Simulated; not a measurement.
# InSe (layers cut from the bulk crystal): band gap by G0W0 on PBE, part 2 of 2

How far does one-shot GW move the PBE gap of InSe (layers cut from the bulk crystal)?

PBE, then G0W0 on it, plane waves, PAW. Known limits of the many-body steps: finite bands, screening cutoff and k mesh; no spin-orbit coupling in G0W0; d shells not analysed; screening cutoff under 40 eV in some runs.

So far. Step 2 (Relaxing the structure): The program's warnings for this run: band table not solved further. Step 3 (Bands along the symmetry lines): Over mesh and path the gap is 1.622 eV, from k = (0.100, 0.100, 0.000) to k = Γ. The least direct gap found is 1.693 eV, at k = Γ. On the 6×6×1 mesh alone the same run gives 1.624 eV, so that mesh misses an edge of PBE: 1.624 − 1.622 = +0.002 eV. The program's warnings for this run: xc potential rough in thin density.

In doubt: masses and optical values from hybrid runs of this build are listed as unsure (in some of the runs), which bears on the screening that GW takes from such a start.

**4. G0W0 on the 6×6×1 mesh**

G0W0 replaces the xc potential by a self-energy built once from the orbitals of the start. Levels are corrected in the window of bands that the input names, at points of the mesh.

This step: G0W0 on PBE, plane waves, PAW.

The input, input.yaml:

```yaml
crystal:
  lattice:
    - [4.0283038166, 0.0, 0.0]
    - [-2.0141519083, 3.4886134394, 0.0]
    - [0.0, 0.0, 34.0]
  atoms:
    - { symbol: Se, position: [0.3333333333, 0.6666666667, 0.4208363843] }
    - { symbol: In, position: [0.6666666667, 0.3333333333, 0.4589065086] }
    - { symbol: In, position: [0.6666666667, 0.3333333333, 0.5410934914] }
    - { symbol: Se, position: [0.3333333333, 0.6666666667, 0.5791636157] }
  periodic: [true, true, false]
kpoints:
  mp_grid: { grid: [6, 6, 1] }
hamiltonian:
  xc: pbe
  pseudopotentials: { kind: paw, paw: { folder: "./paw" } }
scf:
  occupations: { method: fixed }
  convergence: { dr2_threshold: 1.0e-10 }
gw:
  n_empty_bands: 776
  ecut_chi: 80.0
  qp_bands: [v2, c2]
  qp_kpoints: band_edges
  screening: { model: contour_deformation }
```

On the command line:

```sh
$ dft run input.yaml --threads 3 --pin off --max-ram 92160MiB --backend cuda --events-out ev --progress --plain --runs-dir out --devices 1 --max-vram 13GiB
```

Numbers of over 12 decimals in the logs are rounded to 6 here.

Log:

```text
GPUs: using 1 of 1 available (devices: 1).
[...]
GPU FFT provider: cuFFT
GPU libraries: cuBLAS 13.8.2, cuFFT 12.4.0, cuSOLVER 12.3.4
Crystal: 4 atoms, lattice volume = 477.809 Å³
Basis set: ecut = 420 eV, 9353 PW (Γ)
Bands: 35, of which v1, the nominal top of the filled ones, is band 29 counted from 1 (28 counted from 0)
Symmetry: 12 space group operations
[...]
k-points: 7 of 36 (time reversal used)
[...]
GPU buffer pool allocated for 174960 grid points (all kernels)
[...]
SCF iter   1: F=—  HF=-22136.543488 eV  |F-HF|=—  |Δ(HF+E_count)|=         —  Δρ=1.45e-2  dr2=1.99e0  ethr=3.10e-3  ⟨swp⟩=6.7  Hψ=1002  notcnv=0  defer=28
[...]
SCF iter  11: F=-22136.077138 eV  HF=-22136.077138 eV  |F-HF|=2.36e-10  |Δ(HF+E_count)|=   1.85e-9  Δρ=1.05e-7  dr2=6.24e-11  ethr=1.00e-12  ⟨swp⟩=18.3  Hψ=1690  notcnv=0
SCF 1 converged in 11 iterations: F = -22136.077138 eV  dr2 = 6.24e-11
[...]
the band table was solved once the SCF had ended and its energy, with any forces and stress, was formed, with the checks that follow a solve (1288 applications of the Hamiltonian). They found nothing against the state; the energy, forces and stress were not computed again (output.eigenvalues in the input reference)
[...]
G₀W₀ screening: q 1/7
[... further progress lines ...]
SCF converged after 11 iterations
Free energy (F): -22136.077138 eV
[...]
Internal energy: -22136.077138 eV  (E = F + TS)
E sigma→0 (E₀):  -22136.077138 eV
Fermi energy:    -5.989989 eV
[...]
--- Band table (eV; the first three rows and the last of 7) ---
  k-point 0: bands = [... 25 lower, -6.4382, -6.3645, -6.3645, -6.0586, -4.3655, -3.1481, -0.9147 (-0.9146°), -0.9147 (-0.9146°), ... 2 higher]
  k-point 1: bands = [... 25 lower, -7.3831, -6.7432, -6.6354, -5.9900, -3.4512, -2.4829, -1.5790 (-1.5790°), -0.7131 (-0.7131°), ... 2 higher]
  k-point 2: bands = [... 25 lower, -7.6800, -7.2545, -7.0966, -6.3293, -3.4731, -3.3496, -1.4472, -1.1609, ... 2 higher]
  k-point 6: bands = [... 25 lower, -8.7164, -7.7046, -7.2468, -7.0580, -3.4144, -2.8805, -1.9435, -0.9340, ... 2 higher]
  ° read free of the cell's end (the report's vacuum.weakly_bound_levels)
--- G₀W₀: contour deformation, 7 samples at zero and on the imaginary axis and 2 off it, 36 q-points, 776 empty bands' worth ---
  eigenvalues of the whole cell's RPA ε∞ on this k-mesh (on a slab, of 1 + 4πα/V) = 1.2069, 2.7273, 2.7273; static W/v taken at q = 0 is 0.544770
  gw.qp_kpoints: band_edges: 6 of 7 stored k-points solved, in 1 pass; an edge of the gap read off the rows below is read off those points alone
    valence top: of the k-points left out ik 5 came nearest to being solved in a further pass, in band 29 (counted from 1, as in the quasiparticle table): it holds the edge there only if its correction is more favourable than any solved in that band by at least 0.709 eV; those differ by 0.074 eV
    conduction bottom: of the k-points left out ik 5 came nearest to being solved in a further pass, in band 30 (counted from 1, as in the quasiparticle table): it holds the edge there only if its correction is more favourable than any solved in that band by at least 0.961 eV; those differ by 0.360 eV
    ik  band        ε_KS         Σx   Σc(E_QP)       V_xc       Z   E_QP_lin       E_QP  E_QP is
     0    28     -6.3645   -17.9251     1.6385   -15.6233  0.7363    -7.0401    -7.0277  root
     0    29     -6.0586   -15.2852     1.2578   -13.3027  0.7417    -6.7978    -6.7832  root
     0    30     -4.3655    -9.9168    -2.8559   -13.2535  0.7723    -3.8805    -3.8847  root
     0    31     -3.1481    -8.1370    -3.4672   -12.1132  0.7773    -2.6341    -2.6392  root
     1    28     -6.6354   -17.7102     1.7203   -15.3027  0.7335    -7.3367    -7.3226  root
     1    29     -5.9900   -15.5605     1.2461   -13.5883  0.7435    -6.7303    -6.7161  root
     1    30     -3.4512   -10.6603    -3.1185   -14.3525  0.7610    -2.8700    -2.8775  root
     1    31     -2.4829    -7.4189    -3.6081   -11.5023  0.7685    -2.0013    -2.0076  root
     2    28     -7.0966   -17.4332     1.8815   -14.8292  0.7275    -7.8364    -7.8191  root
     2    29     -6.3293   -15.5905     1.2705   -13.5786  0.7426    -7.0863    -7.0707  root
     2    30     -3.4731    -7.1594    -3.1979   -10.7138  0.7754    -3.1137    -3.1166  root
     2    31     -3.3496   -10.1769    -3.3387   -14.1064  0.7629    -2.7506    -2.7589  root
     3    28     -7.2988   -17.3289     1.9535   -14.6404  0.7247    -8.0526    -8.0338  root
     3    29     -6.9120   -14.9370     1.3666   -12.7869  0.7395    -7.7152    -7.6955  root
     3    30     -3.6650    -9.8343    -3.2586   -13.6500  0.7684    -3.1011    -3.1078  root
     3    31     -3.6580    -7.8411    -3.0391   -11.2222  0.7715    -3.3135    -3.3160  root
     4    28     -7.3279   -17.0697     1.9003   -14.4376  0.7241    -8.0792    -8.0597  root
     4    29     -6.1156   -15.7926     1.2630   -13.8014  0.7433    -6.8583    -6.8438  root
     4    30     -2.9343   -11.0202    -3.4334   -15.1056  0.7527    -2.2709    -2.2823  root
     4    31     -2.6516    -7.5514    -3.3832   -11.3388  0.7657    -2.2431    -2.2474  root
     6    28     -7.2468   -16.8304     2.1565   -13.9286  0.7078    -8.0163    -7.9921  root
     6    29     -7.0580   -14.8617     1.2744   -12.7882  0.7465    -7.8762    -7.8571  root
     6    30     -3.4144    -6.9349    -3.0815   -10.3081  0.7731    -3.1209    -3.1227  root
     6    31     -2.8805   -10.4005    -3.5382   -14.5839  0.7587    -2.2248    -2.2354  root
```

Elapsed: 53 s, on 1 × NVIDIA H100 80GB HBM3 (shared by 6 runs) with 3 threads of AMD EPYC 7R13 (Zen 3), shared host; peak memory 2.9 GiB; 49 s of CPU time.

Numbers from this step:

- bands summed: 805
- plane waves in the screening matrix: 727
- q-points in the mesh: 36
- G0W0 gap over the corrected points: 2.831 eV
- k of the valence top: 0, 0.1667, 0
- k of the conduction bottom: 0, 0, 0
- starting gap on the mesh: 1.625 eV
- Z at the valence top: 0.7435
- Z at the conduction bottom: 0.7723
- least direct G0W0 gap over the corrected points: 2.899 eV

Over 6 of 7 irreducible mesh points the G0W0 gap is 2.831 eV, from k = (0.000, 0.167, 0.000) to k = Γ. The PBE gap of this run on the mesh is 1.625 eV. The two states that bound the G0W0 gap lie that far apart at the start, so the correction of the gap is 2.831 − 1.625 = +1.206 eV.

Labels follow the order of the start: v1 is the top filled band, c1 the lowest empty one; levels that stay degenerate share a row, the window can cut a multiplet, doubted levels are not marked in this list, bands outside the window were not corrected, and the list may be a part of the corrected levels. Levels before and after the correction, in eV, zero at the valence-band top of each column:

|  | conduction bottom | valence top |
| --- | --- | --- |
| Kohn-Sham | 1.62 | 0.00 |
| G0W0 | 2.83 | 0.00 |

|  | level | occupation | energy (eV) |
| --- | --- | --- | --- |
| Kohn-Sham | Γ v2 | 2 | -0.375 |
| Kohn-Sham | Γ v1 | 2 | -0.069 |
| Kohn-Sham | Γ c1 | 0 | 1.625 |
| Kohn-Sham | Γ c2 | 0 | 2.842 |
| Kohn-Sham | (0 0.167 0) v2 | 2 | -0.645 |
| Kohn-Sham | (0 0.167 0) v1 | 2 | 0.000 |
| Kohn-Sham | (0 0.167 0) c1 | 0 | 2.539 |
| Kohn-Sham | (0 0.167 0) c2 | 0 | 3.507 |
| G0W0 | Γ v2 | 2 | -0.312 |
| G0W0 | Γ v1 | 2 | -0.067 |
| G0W0 | Γ c1 | 0 | 2.831 |
| G0W0 | Γ c2 | 0 | 4.077 |
| G0W0 | (0 0.167 0) v2 | 2 | -0.607 |
| G0W0 | (0 0.167 0) v1 | 2 | 0.000 |
| G0W0 | (0 0.167 0) c1 | 0 | 3.839 |
| G0W0 | (0 0.167 0) c2 | 0 | 4.708 |

The parts of the quasiparticle energy for the two states that bound the G0W0 gap, in eV on the run's own scale (QP = start + Σx + Σc − Vxc, with Σc at the quasiparticle energy):

| edge | k | band | start | Σx | Σc | Vxc | Z | QP |
| --- | --- | --- | --- | --- | --- | --- | --- | --- |
| valence top | (0.000, 0.167, 0.000) | 29 | −5.990 | −15.560 | 1.246 | −13.588 | 0.744 | −6.716 |
| conduction bottom | Γ | 30 | −4.365 | −9.917 | −2.856 | −13.254 | 0.772 | −3.885 |

**5. Spin-orbit coupling in PBE**

This run has two-component orbitals with spin-orbit coupling.

This step: DFT, PBE with spin-orbit coupling, plane waves, PAW.

The input, input.yaml:

```yaml
crystal:
  lattice:
    - [4.0283038166, 0.0, 0.0]
    - [-2.0141519083, 3.4886134394, 0.0]
    - [0.0, 0.0, 34.0]
  atoms:
    - { symbol: Se, position: [0.3333333333, 0.6666666667, 0.4208363843] }
    - { symbol: In, position: [0.6666666667, 0.3333333333, 0.4589065086] }
    - { symbol: In, position: [0.6666666667, 0.3333333333, 0.5410934914] }
    - { symbol: Se, position: [0.3333333333, 0.6666666667, 0.5791636157] }
  periodic: [true, true, false]
kpoints:
  mp_grid: { grid: [6, 6, 1] }
  band_path:
    path:
      - [0, 0, 0]
      - [0.5, 0, 0]
      - [0.3333333333333, 0.3333333333333, 0]
      - [0, 0, 0]
    npoints: 10
hamiltonian:
  xc: pbe
  pseudopotentials: { kind: paw_fr, paw: { folder: "./paw" } }
scf:
  occupations: { method: fixed }
  n_extra_bands: 10
magnetization:
  noncollinear: true
  spin_orbit: true
output:
  eigenvalues: true
  forces: true
  stress: true
  write_density: true
  write_potential: true
  elf: true
  volumetric_format: npy
```

Log:

```text
[...]
GPUs: using 1 of 1 available (devices: 1).
[...]
non-collinear run that drives no moment, with spin-orbit: no starting moment large enough to seed its density (crystal.atoms[].spin), no starting occupations that ask for one, no magnetisation constraint and no magnetic field, so the semilocal B_xc is pinned to zero
[...]
GPU FFT provider: cuFFT
GPU libraries: cuBLAS 13.8.2, cuFFT 12.4.0, cuSOLVER 12.3.4
Crystal: 4 atoms, lattice volume = 477.809 Å³
Basis set: ecut = 420 eV, 9353 PW (Γ), exchange–correlation on 54×54×480 points (8 copies of the dense FFT grid, shifted against one another)
Bands: 68, of which v1, the nominal top of the filled ones, is band 58 counted from 1 (57 counted from 0)
Symmetry: 12 space group operations + 12 with time reversal
[...]
k-points: 7 of 36 (time reversal used)
Projection manifold: j_resolved (fully-relativistic pseudo-atomic orbitals)
[...]
GPU buffer pool allocated for 174960 grid points (all kernels)
[...]
SCF iter   1: F=—  HF=-22140.703410 eV  |F-HF|=—  |Δ(HF+E_count)|=         —  Δρ=1.46e-2  dr2=1.98e0  dr2_m=0.00e0 (ungated)  ethr=3.10e-3  |M|=0.00e0 ∫|m|=0.00e0 μB  |m|>n=0.0e0 m-floor=0.0e0 τ_xc=0.0e0  β_m=0.30  ⟨swp⟩=7.0  Hψ=2384  notcnv=0  defer=42
[...]
spin=Noncollinear: Resta preconditioning applied to the charge; magnetization (m_x, m_y, m_z) channels mix plain (no charge-response kernel on spin).
SCF iter   2: F=—  HF=-22140.291301 eV  |F-HF|=—  |Δ(HF+E_count)|=   4.12e-1  Δρ=8.68e-3  dr2=4.14e-1  dr2_m=0.00e0 (ungated)  ethr=3.10e-3  |M|=0.00e0 ∫|m|=0.00e0 μB  |m|>n=0.0e0 m-floor=0.0e0 τ_xc=0.0e0  β_m=0.39  ⟨swp⟩=2.9  Hψ=613  notcnv=0  defer=42
[...]
SCF iter   9: F=-22140.246282 eV  HF=-22140.246282 eV  |F-HF|=5.69e-9  |Δ(HF+E_count)|=   5.93e-8  Δρ=9.57e-7  dr2=5.40e-9  dr2_m=0.00e0 (ungated)  ethr=1.72e-10  |M|=0.00e0 ∫|m|=0.00e0 μB  |m|>n=0.0e0 m-floor=0.0e0 τ_xc=0.0e0  ⟨swp⟩=30.9  Hψ=6106  notcnv=0
SCF 1 converged in 9 iterations: F = -22140.246282 eV  dr2 = 5.40e-9
[...]
SCF converged after 9 iterations
Magnetization: |M| = 0.0000 μB,  M = (+0.0000, +0.0000, +0.0000) μB
Absolute magnetization: 0.0000 μB (∫|m|)
  site 0: m = (+0.0000, +0.0000, +0.0000) μB, |m| = 0.0000 μB  (R = 1.10 Å)
  site 1: m = (+0.0000, +0.0000, +0.0000) μB, |m| = 0.0000 μB  (R = 1.10 Å)
  site 2: m = (+0.0000, +0.0000, +0.0000) μB, |m| = 0.0000 μB  (R = 1.10 Å)
  site 3: m = (+0.0000, +0.0000, +0.0000) μB, |m| = 0.0000 μB  (R = 1.10 Å)
Free energy (F): -22140.246282 eV
[...]
Internal energy: -22140.246282 eV  (E = F + TS)
E sigma→0 (E₀):  -22140.246282 eV
Fermi energy:    -5.963387 eV
[...]
--- Forces (eV/Å), atoms counted from 1 ---
  atom   1  Se     0.00000000    -0.00000000    -0.06979014
  atom   2  In     0.00000000     0.00000000    -0.05511241
  atom   3  In     0.00000000     0.00000000     0.05511241
  atom   4  Se     0.00000000    -0.00000000     0.06979014
  max |Σ_I F_I| component: 3.48e-17 eV/Å
--- 2D stress c σ (N/m, compression-positive) ---
        1.078418      -0.000000       0.000000
        0.000000       1.078418       0.000000
        0.000000       0.000000       0.000000
  P = ½ c Tr σ = 1.0784 N/m
--- Band table (eV; the first three rows and the last of 7) ---
  k-point 0: bands = [... 54 lower, -6.2196, -6.2196, -5.9911, -5.9911, -4.3572, -4.3572, -3.1554, -3.1554, ... 6 higher]
  k-point 1: bands = [... 54 lower, -6.6426, -6.6426, -5.9634, -5.9634, -3.4432, -3.4432, -2.4933, -2.4933, ... 6 higher]
  k-point 2: bands = [... 54 lower, -7.1095, -7.1095, -6.3113, -6.3113, -3.4755, -3.4755, -3.3390, -3.3390, ... 6 higher]
  k-point 6: bands = [... 54 lower, -7.2769, -7.2205, -7.1007, -7.0072, -3.4197, -3.3960, -2.9465, -2.8095, ... 6 higher]
  ° read free of the cell's end (the report's vacuum.weakly_bound_levels)
```

Run time: 23 s. Hardware: 1 × NVIDIA H100 80GB HBM3 (shared by 6 runs) with 3 threads; peak memory 1.9 GiB; 15 s of CPU time.

This step gave:

```
filled bands                    : 58
gap                             : 1.599 eV
valence top at                  : k = (0.067, 0.067, 0.000)
conduction bottom at            : Γ
least direct gap                : 1.634 eV
cell height                     : 34 Å
thickness between outer atoms   : 5.383 Å
ionisation potential (top face) : 5.956 eV
electron affinity (top face)    : 4.357 eV
```

Over mesh and path the gap is 1.599 eV, from k = (0.067, 0.067, 0.000) to k = Γ. The least direct gap found is 1.634 eV, at k = Γ. On the 6×6×1 mesh alone the same run gives 1.606 eV, so that mesh misses an edge of PBE+SOC: 1.606 − 1.599 = +0.007 eV. PBE+SOC against PBE: 1.599 − 1.622 = −0.023 eV. Mesh, set of files and cutoff are the same, but the valence top lies at another k point, so this need not be the shift of one pair of states.

**6. Side by side**

Each gap is the least one over the points named; times are wall times on shared hosts, not benchmarks. A G0W0 time includes the run's own self-consistent start. Rows marked * are further runs, not shown as steps, whose inputs differ from the G0W0 step on the same start in the columns given; solver thresholds can differ too.

| level | mesh | files, cutoff | bands summed, screening | points | gap (eV) | valence top | conduction bottom | least direct gap (eV) | time |
| --- | --- | --- | --- | --- | --- | --- | --- | --- | --- |
| PBE | 6×6×1 | soft_1 PAW, 420 eV | - | mesh and path | 1.622 | (0.100, 0.100, 0.000) | Γ | 1.693 | 25 s |
| PBE+SOC | 6×6×1 | soft_1 PAW, 420 eV | - | mesh and path | 1.599 | (0.067, 0.067, 0.000) | Γ | 1.634 | 23 s |
| G0W0@PBE* | 6×6×1 | soft_1 PAW, 420 eV | 156, 24 eV | 6 of 7 irreducible mesh points | 2.834 | (0.000, 0.167, 0.000) | Γ | 2.939 | 31 s |
| G0W0@PBE* | 6×6×1 | soft_1 PAW, 420 eV | 389, 48 eV | 6 of 7 irreducible mesh points | 2.818 | (0.000, 0.167, 0.000) | Γ | 2.898 | 44 s |
| G0W0@PBE | 6×6×1 | soft_1 PAW, 420 eV | 805, 80 eV | 6 of 7 irreducible mesh points | 2.831 | (0.000, 0.167, 0.000) | Γ | 2.899 | 53 s |
| G0W0@PBE* | 6×6×1 | soft_1 PAW, 420 eV | 1455, 120 eV | 6 of 7 irreducible mesh points | 2.820 | (0.000, 0.167, 0.000) | Γ | 2.882 | 87 s |
| G0W0@PBE* | 9×9×1 | soft_1 PAW, 420 eV | 389, 48 eV | 10 of 12 irreducible mesh points | 2.874 | (0.111, 0.111, 0.000) | Γ | 2.960 | 63 s |
| G0W0@PBE* | 3×3×1 | soft_1 PAW, 420 eV | 389, 48 eV | 2 of 3 irreducible mesh points | 2.290 | Γ | Γ | 2.290 | 28 s |

**7. What came out**

```
PBE gap over mesh and path                       : 1.622 eV, from k = (0.100, 0.100, 0.000) to k = Γ
G0W0@PBE gap over 6 of 7 irreducible mesh points : 2.831 eV, from k = (0.000, 0.167, 0.000) to k = Γ
PBE+SOC gap over mesh and path                   : 1.599 eV
GW settings                                      : 6×6×1 mesh, 776 empty bands, screening to 80 eV
known limits                                     : finite bands, screening cutoff and k mesh; no spin-orbit coupling in G0W0; d shells not analysed; screening cutoff under 40 eV in some runs
```

In words: Over 6 of 7 irreducible mesh points the G0W0 gap is 2.831 eV, from k = (0.000, 0.167, 0.000) to k = Γ. The PBE gap of this run on the mesh is 1.625 eV. The two states that bound the G0W0 gap lie that far apart at the start, so the correction of the gap is 2.831 − 1.625 = +1.206 eV. The valence state moves by −6.716 − (−5.990) = −0.726 eV and the conduction state by −3.885 − (−4.365) = +0.480 eV, on the run's own scale; with 156 bands the edge states move by −0.229 and +0.981 eV, so the split between the edges depends on the bands and cutoff. Over mesh and path, PBE puts the valence top at k = (0.100, 0.100, 0.000), where no G0W0 correction was computed. The G0W0 gap over the whole zone is therefore not known from this run; at its settings it can only be equal to or under the 2.831 eV found, and no correction is carried over from another point. For the start itself the gap is 1.622 eV over mesh and path and 1.625 eV on the mesh of the G0W0 run. From 156 bands and 24 eV to 1455 bands and 120 eV the gap moves by 2.820 − 2.834 = −0.014 eV (rung by rung 2.834, 2.818, 2.831, 2.820 eV); bands and screening cutoff rise together, so their parts are not told apart. The gap turns back along the series (2.834, 2.818, 2.831, 2.820 eV), so no line is drawn and the limit is not known. With the 9×9×1 mesh in place of the 6×6×1 mesh and all else as in the G0W0@PBE row with 389 bands, the gap differs by 2.874 − 2.818 = +0.056 eV, and that of the start by 1.627 − 1.624 = +0.003 eV; an edge lies at another k point, so this need not be the shift of one pair of states. With the 3×3×1 mesh in place of the 6×6×1 mesh and all else as in the G0W0@PBE row with 389 bands, the gap differs by 2.290 − 2.818 = −0.528 eV, and that of the start by 1.686 − 1.624 = +0.062 eV; an edge lies at another k point, so this need not be the shift of one pair of states. G0W0 on other starts in this series, not shown as steps and not all at these settings: 3.308 eV on HSE06 (6×6×1, soft_1 PAW, 389 bands, 48 eV). PBE+SOC against PBE: 1.599 − 1.622 = −0.023 eV. Mesh, set of files and cutoff are the same, but the valence top lies at another k point, so this need not be the shift of one pair of states. What spin-orbit coupling does to the G0W0 levels was not computed, so no sum with the G0W0 gap is formed. For the further run with 389 bands on the 3×3×1 mesh, the program warns: eigensolver not converged. The G0W0 runs are scalar-relativistic. One-shot GW is known to converge slowly in bands for compounds with shallow d shells. The cell holds In; the filling of the d shell and its place against the gap were not analysed here. G0W0 is shown with one set of atomic data (soft_1 PAW), so the error from the files is not known here. A screening cutoff under 40 eV is crude: G0W0@PBE with 156 bands at 24 eV.

[Paths, hosts, dates, memory and timing lines, banners, echoed tables and standing remarks are left out of the program output.]

[Logs are printed without paths, hosts, clocks, repeated set-up lines and the standing remarks that a program may print on its own settings, such as how far it seeks lower states.]

[Runs of the session that timed out or met a known fault of the program may be left out.]

[Cells called generated may have been cut or substituted from an entry of the Crystallography Open Database or the Materials Project.]

[Hosts, paths, dates, database ids (printed as entryN), source tags and the programs' standing remarks are cut or masked in the printed files.]
